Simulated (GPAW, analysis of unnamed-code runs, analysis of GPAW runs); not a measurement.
# Ga-H pair in Si: local vibrational mode against experiment (GPAW)

Subject: Ga-H pair in Si. Wanted: its local vibrational mode, in one set-up (PBE, plane waves 500 eV, 64-site cell, PBE lattice, k: the zone centre alone, anharmonic cut along the mode). The model is a cell of 64 host atoms with Ga put on another atom's site and H put in between. The frequencies come from force constants among the defect atom and its neighbours, with the masses of the isotopes named.

Measured beforehand: Si-H stretch, 1H: 2171 cm⁻¹, by IR absorption (quoted in “Local vibrational modes of impurities in silicon”, 2008, M.D. McCluskey, quoting earlier work (1987)).

Main program and level: GPAW 26.7.0; GPAW plane-wave PAW DFT, PBE; relaxation of all atoms of a defect supercell.

Most raw output is cut from this account.

### Step 1. The starting structure

The cell holds 65 atoms: 63 Si, 1 Ga and 1 H. Its edges and angles: a = 10.950 Å, b = 10.950 Å, c = 10.950 Å, α = 90.0°, β = 90.0°, γ = 90.0°. It derives from Si (space group Fd-3m). Nearest the centre at fractional (0.346, 0.346, 0.346): H65 at 0.56 Å, Ga8 at 1.02 Å, Si4 at 2.05 Å, Si42 at 2.60 Å, Si27 at 2.60 Å, Si49 at 2.62 Å, Si6 at 3.42 Å, Si7 at 3.42 Å.

The host's primitive cell comes from a first run (GPAW plane-wave PAW DFT, PBE; relaxation of cell and atoms of a defect-free cell): vectors of 3.871, 3.871 and 3.871 Å. That is 20.51 Å³ an atom, 2.4 % over the diffraction cell's volume. The supercell is built on it.

### Step 2. Relaxation, charge 0

Every later number rests on the structure around the defect, so the atoms are relaxed at the host's lattice first.

Input file run.py:

```python
import numpy as np
from ase.io import read, write
from ase.parallel import parprint, world
from gpaw import GPAW, PW
from ase.optimize import BFGS

atoms = read('POSCAR')
calc = GPAW(mode=PW(500),
            xc='PBE',
            kpts={'size': (1, 1, 1), 'gamma': True},
            occupations={'name': 'fermi-dirac', 'width': 0.01},
            nbands=136,
            convergence={'density': 1e-05, 'forces': 0.001},
            maxiter=150,
            symmetry='off',
            txt='gpaw.txt')
atoms.calc = calc
opt = BFGS(atoms, trajectory='relax.traj', logfile='-')
done = opt.run(fmax=0.01, steps=80)
parprint('Converged:', done)
energy = atoms.get_potential_energy()
forces = atoms.get_forces()
parprint(f'Energy: {energy:.6f} eV, largest force {np.linalg.norm(forces, axis=1).max():.4f} eV/A')
calc.write('gs.gpw')
write('final.xyz', atoms)
for s in range(calc.get_number_of_spins()):
    parprint('Levels (eV), spin', s, calc.get_eigenvalues(kpt=0, spin=s)[-16:].round(3))
```

Input file POSCAR:

```
Si Ga Si H 
 1.0000000000000000
    10.9496899409217718    0.0000000000000009    0.0000000000000000
    -0.0000000000000036   10.9496899409217754    0.0000000000000000
     0.0000000000000000    0.0000000000000009   10.9496899409217718
 Si  Ga  Si  H  
   7   1  56   1
Direct
 -0.0006412090721130  0.0009970887468890  0.2513895680193549
 -0.0008871489860686  0.2506430340537152 -0.0014614052140404
  0.2488757258265241 -0.0003354990707357  0.0013998859622740
  0.2374119483304722  0.2383145285072214  0.2376925544454817
  0.1233067171849899  0.1246600285657429  0.3744054880140682
  0.1252394433486621  0.3750831300998670  0.1268088642600114
  0.3760649220172609  0.1262176421208693  0.1258482468966974
  0.4001407970927429  0.3998411090018672  0.3990343549972282
  0.0014001085135265  0.0011567330593250  0.7498053216991279
  0.0002818259131310  0.2496325063321662  0.5017668494068679
  0.2490685237916534 -0.0001852728602216  0.5015602112773715
  0.2499088235366303  0.2516695724997668  0.7507351525958688
  0.1239192294362019  0.1238361953466015  0.8759020676205460
  0.1248019497129066  0.3733837298456198  0.6258274534951694
  0.3766001638853592  0.1250845408384290  0.6241233236014690
  0.3764558509372687  0.3741729466246022  0.8742701277330387
  0.0016519653730075  0.5004630413272998  0.2493732327104337
 -0.0008175008182296  0.7511135853097934  0.0011949285635951
  0.2484732761960033  0.5007945214457011 -0.0006116222127064
  0.2496346968165311  0.7509753977605830  0.2484995384642438
  0.1251122199921049  0.6262892553168274  0.3762889768280474
  0.1241072279204315  0.8736364929116774  0.1258246445742551
  0.3764363888670553  0.6261174438165362  0.1251560134896583
  0.3748413719480890  0.8737264642162964  0.3762996832305595
  0.0001121505715190  0.4989417611559176  0.7485154854383155
 -0.0007992979497997  0.7495526992547000  0.5015802777998020
  0.2488199563756189  0.4986079227929222  0.5000764769448858
  0.2503599608489988  0.7509470662412836  0.7515197792562112
  0.1266260066718761  0.6241703031761241  0.8750627584628590
  0.1239113464978027  0.8738580114613514  0.6240797134723237
  0.3750406380049944  0.6237852684549233  0.6236365456991219
  0.3735146690635882  0.8752993273367895  0.8760200136727643
  0.4985975605697740 -0.0000554924363773  0.2488311053303330
  0.4987977270831112  0.2491915312508849  0.0011122725095265
  0.7500007377156761  0.0004014516448187 -0.0017818719465367
  0.7500783493334400  0.2489157349251897  0.2514678091957203
  0.6246425131415738  0.1255765039930275  0.3733040994975882
  0.6261686941367138  0.3745731254150020  0.1236627772540229
  0.8762524229244637  0.1240420649968653  0.1259219710569617
  0.8764342834496781  0.3743624937112527  0.3740658429110246
  0.5016018171713930 -0.0007681722891294  0.7504246492470206
  0.4984618272114973  0.2507459686840613  0.5006432634518680
  0.7492656455689498 -0.0016694680205199  0.5000991508620055
  0.7488607261426421  0.2510414735860584  0.7490234654564728
  0.6239030103430280  0.1264566626254432  0.8751047887114684
  0.6256986458048102  0.3758112536359781  0.6264798633575943
  0.8767283056686834  0.1249633331549920  0.6244102133480625
  0.8755723123979546  0.3767296981854923  0.8748702449839832
  0.5005799961727242  0.5011655301789985  0.2512811632532212
  0.4999888619006949  0.7517745071564386  0.0004327066105522
  0.7501053221186206  0.4981767280309090  0.0000285991169089
  0.7507869045483151  0.7507640246750622  0.2485394246306317
  0.6252104168097528  0.6263873774438582  0.3738307517089036
  0.6247525498833704  0.8765497725341702  0.1240655448218241
  0.8759482566722624  0.6262286311047782  0.1259630726507384
  0.8731887425522231  0.8749843134976217  0.3747647716360396
  0.5015482813017211  0.4990370014206010  0.7501081302642929
  0.4998709914047175  0.7516346567574584  0.4991953339317008
  0.7517039629513343  0.5001222017574897  0.4993536171243766
  0.7492638447114033  0.7485316939016777  0.7507989894689170
  0.6237071097349352  0.6253361909180751  0.8737543506249186
  0.6257071550591176  0.8747337762744777  0.6266629161979324
  0.8740547221995246  0.6243597668988681  0.6235742429820014
  0.8739965291466059  0.8746311926234321  0.8735190344211331
  0.3163453388656133  0.3178212879719921  0.3152484950131484
```

Started as:

```bash
> OMP_NUM_THREADS=1 mpirun -n 4 gpaw python run.py > stdout
```

The job ended after 11 min (4 MPI ranks of Arm Neoverse V1, shared host; peak memory 1.7 GiB; 43 min of CPU time).

Relaxation path (22 of 24):

```tsv
step	energy less that of the first step (eV)
0	0.0000
1	-0.2883
2	-0.6618
3	-0.7006
4	-0.7403
5	-0.7569
7	-0.7692
8	-0.7720
9	-0.7738
10	-0.7752
11	-0.7761
12	-0.7768
13	-0.7773
14	-0.7777
15	-0.7780
16	-0.7782
18	-0.7786
19	-0.7787
20	-0.7788
21	-0.7788
22	-0.7789
23	-0.7789
```

The atoms that moved most (Å):

```tsv
atom	dx	dy	dz	length
Si42	0.102	-0.072	0.079	0.148
Si27	-0.052	0.102	0.087	0.144
Si49	0.081	0.075	-0.076	0.133
Si4	-0.066	-0.073	-0.070	0.121
H65	-0.068	-0.065	-0.068	0.116
Si6	-0.059	0.013	-0.076	0.097
Si7	0.002	-0.067	-0.063	0.091
Ga8	0.042	0.047	0.057	0.085
```

Neighbours of the ideal centre at the end:

```tsv
atom	distance (Å)
H65	0.671
Ga8	1.107
Si4	2.167
Si42	2.745
Si49	2.747
Si27	2.748
Si5	3.507
Si7	3.509
Si6	3.514
```

Neighbours of the added atoms: H65: Si4 1.50, Ga8 1.78, Si6 3.02 Å.

### Step 3. Atom Si4 moved by 0.015 A along x

Force constants come from the forces after small displacements. One such run is shown.

This step: GPAW plane-wave PAW DFT, PBE; single point of a defect supercell.

run.py: that of step 2 with these lines changed.

```diff
@@ -4,3 +4,2 @@
 from gpaw import GPAW, PW
-from ase.optimize import BFGS
 
@@ -12,3 +11,3 @@
             nbands=136,
-            convergence={'density': 1e-05, 'forces': 0.001},
+            convergence={'density': 1e-06, 'forces': 0.0001},
             maxiter=150,
@@ -17,5 +16,2 @@
 atoms.calc = calc
-opt = BFGS(atoms, trajectory='relax.traj', logfile='-')
-done = opt.run(fmax=0.01, steps=80)
-parprint('Converged:', done)
 energy = atoms.get_potential_energy()
```

Input file POSCAR:

```
Si Ga Si H 
 1.0000000000000000
    10.9496899409217718    0.0000000000000009    0.0000000000000000
    -0.0000000000000036   10.9496899409217754    0.0000000000000000
     0.0000000000000000    0.0000000000000009   10.9496899409217718
 Si  Ga  Si  H  
   7   1  56   1
Direct
 -0.0021617287911997 -0.0020813730911984  0.2493826578408233
 -0.0025191370850522  0.2493257219820580 -0.0024135277019337
[... 1 atom line left out ...]
  0.2327341471538940  0.2316646301115680  0.2312749615435062
  0.1202649551818399  0.1203456634032386  0.3763566988868622
  0.1198539837274628  0.3763061367245555  0.1198586870569887
  0.3762495406014376  0.1201403863577581  0.1201233950090530
  0.4039564667004302  0.4041521827445885  0.4041985484410366
[... 14 atom lines left out ...]
  0.3753664534955773  0.6263014018662423  0.1239034664287297
[... 3 atom lines left out ...]
  0.2440642962877385  0.5079249476475867  0.5080587368240753
[... 9 atom lines left out ...]
  0.6262593732789051  0.1238439542413054  0.3754338353122293
  0.6262347004341527  0.3753962415536642  0.1239470165203371
[... 3 atom lines left out ...]
  0.5077637275573813  0.2442123096112884  0.5078816770159474
[... 6 atom lines left out ...]
  0.5079342072705122  0.5080083226111632  0.2443758932387396
[... 15 atom lines left out ...]
  0.3101670365393102  0.3118852943257415  0.3090376255635909
```

Started as:

```bash
> OMP_NUM_THREADS=1 gpaw python run.py > stdout
```

Wall time 3.5 min (1 MPI rank); peak memory 0.84 GiB.

The largest force, 0.24 eV/Å, shows that the atoms would still move at this level, mesh and basis.

### Step 4. Local vibrational modes

Analysis of the runs above: force constants by central differences of GPAW plane-wave PAW DFT, PBE forces among the atoms nearest to a defect, the others at rest.

The modes with the largest weight on the probed atoms (the light atom of a pair), for the masses of each isotope. Modes of the displaced atoms (local only where they lie over the host's phonons):

```tsv
isotopes	mode (cm⁻¹)	share of the defect atoms
H	2302	0.982
H	144.3	0.6
H	79.1	0.651
D	1644	0.963
D	98.8	0.789
D	61.3	0.807
```

### Step 5. Point 1 along the mode

A light atom samples the curved part of its well, so the energy is mapped along the mode and the one-dimensional Schrödinger equation solved on it.

This step: GPAW plane-wave PAW DFT, PBE; single point of a defect supercell.

run.py: that of step 3 with these lines changed.

```diff
@@ -11,3 +11,3 @@
             nbands=136,
-            convergence={'density': 1e-06, 'forces': 0.0001},
+            convergence={'density': 1e-05, 'bands': 133},
             maxiter=150,
```

POSCAR: that of step 3 with these lines changed.

```diff
@@ -11,7 +11,7 @@
 [... 1 atom line left out ...]
-  0.2327341471538940  0.2316646301115680  0.2312749615435062
+  0.2318486121419459  0.2321570936492718  0.2317534354325162
   0.1202649551818399  0.1203456634032386  0.3763566988868622
-  0.1198539837274628  0.3763061367245555  0.1198586870569887
-  0.3762495406014376  0.1201403863577581  0.1201233950090530
-  0.4039564667004302  0.4041521827445885  0.4041985484410366
+  0.1198676921511965  0.3763233533789137  0.1198724058840977
+  0.3762664394567842  0.1201533394324542  0.1201363960032229
+  0.4039996774735451  0.4041943472923302  0.4042426748770482
 [... 14 atom lines left out ...]
@@ -28,2 +28,2 @@
 [... 15 atom lines left out ...]
-  0.3101670365393102  0.3118852943257415  0.3090376255635909
+  0.2912919489390303  0.2928711951238387  0.2902517985772715
```

The job ended after 7.8 min (1 MPI rank; peak memory 0.82 GiB).

### Step 6. Anharmonic fundamental

Analysis of the runs above: one-dimensional Schroedinger equation on a polynomial through GPAW plane-wave PAW DFT, PBE energies along the local mode.

Energy against normal coordinate:

```tsv
normal coordinate (amu½ Å)	energy (eV)
-0.363	2.11
-0.266	0.968
-0.182	0.397
-0.091	0.0881
0.000	0
0.091	0.0750
0.182	0.286
0.266	0.606
0.363	1.15
0.460	1.94
```

### Step 7. Outcome

```yaml
distance_from_the_defect_atom_to_its_nearest_neighbour: 1.497 Å
si_h_stretch_1h: 2349 cm⁻¹
```

What this shows: Si-H stretch, 1H: computed 2349 cm⁻¹, measured 2171 cm⁻¹; 178 cm⁻¹ (8 %) above the measurement. The anharmonic cut moves the Si-H stretch, 1H from 2302 to 2349 cm⁻¹; a straight cut leaves out the coupling to the other modes. Only the named neighbours move, so modes near the host's band are approximate. Limits: the zone centre alone is a coarse sampling for this cell.

[Logs are printed without paths, hosts, clocks, repeated set-up lines and the standing remarks that a program may print on its own settings, such as how far it seeks lower states.]

[Hosts, paths, dates, database ids (printed as entryN), source tags and the programs' standing remarks are cut or masked in the printed files.]

[For some hosts the program warned that the k-mesh of the response run may be too coarse for force constants and the static dielectric constant; such warnings are not shown here.]
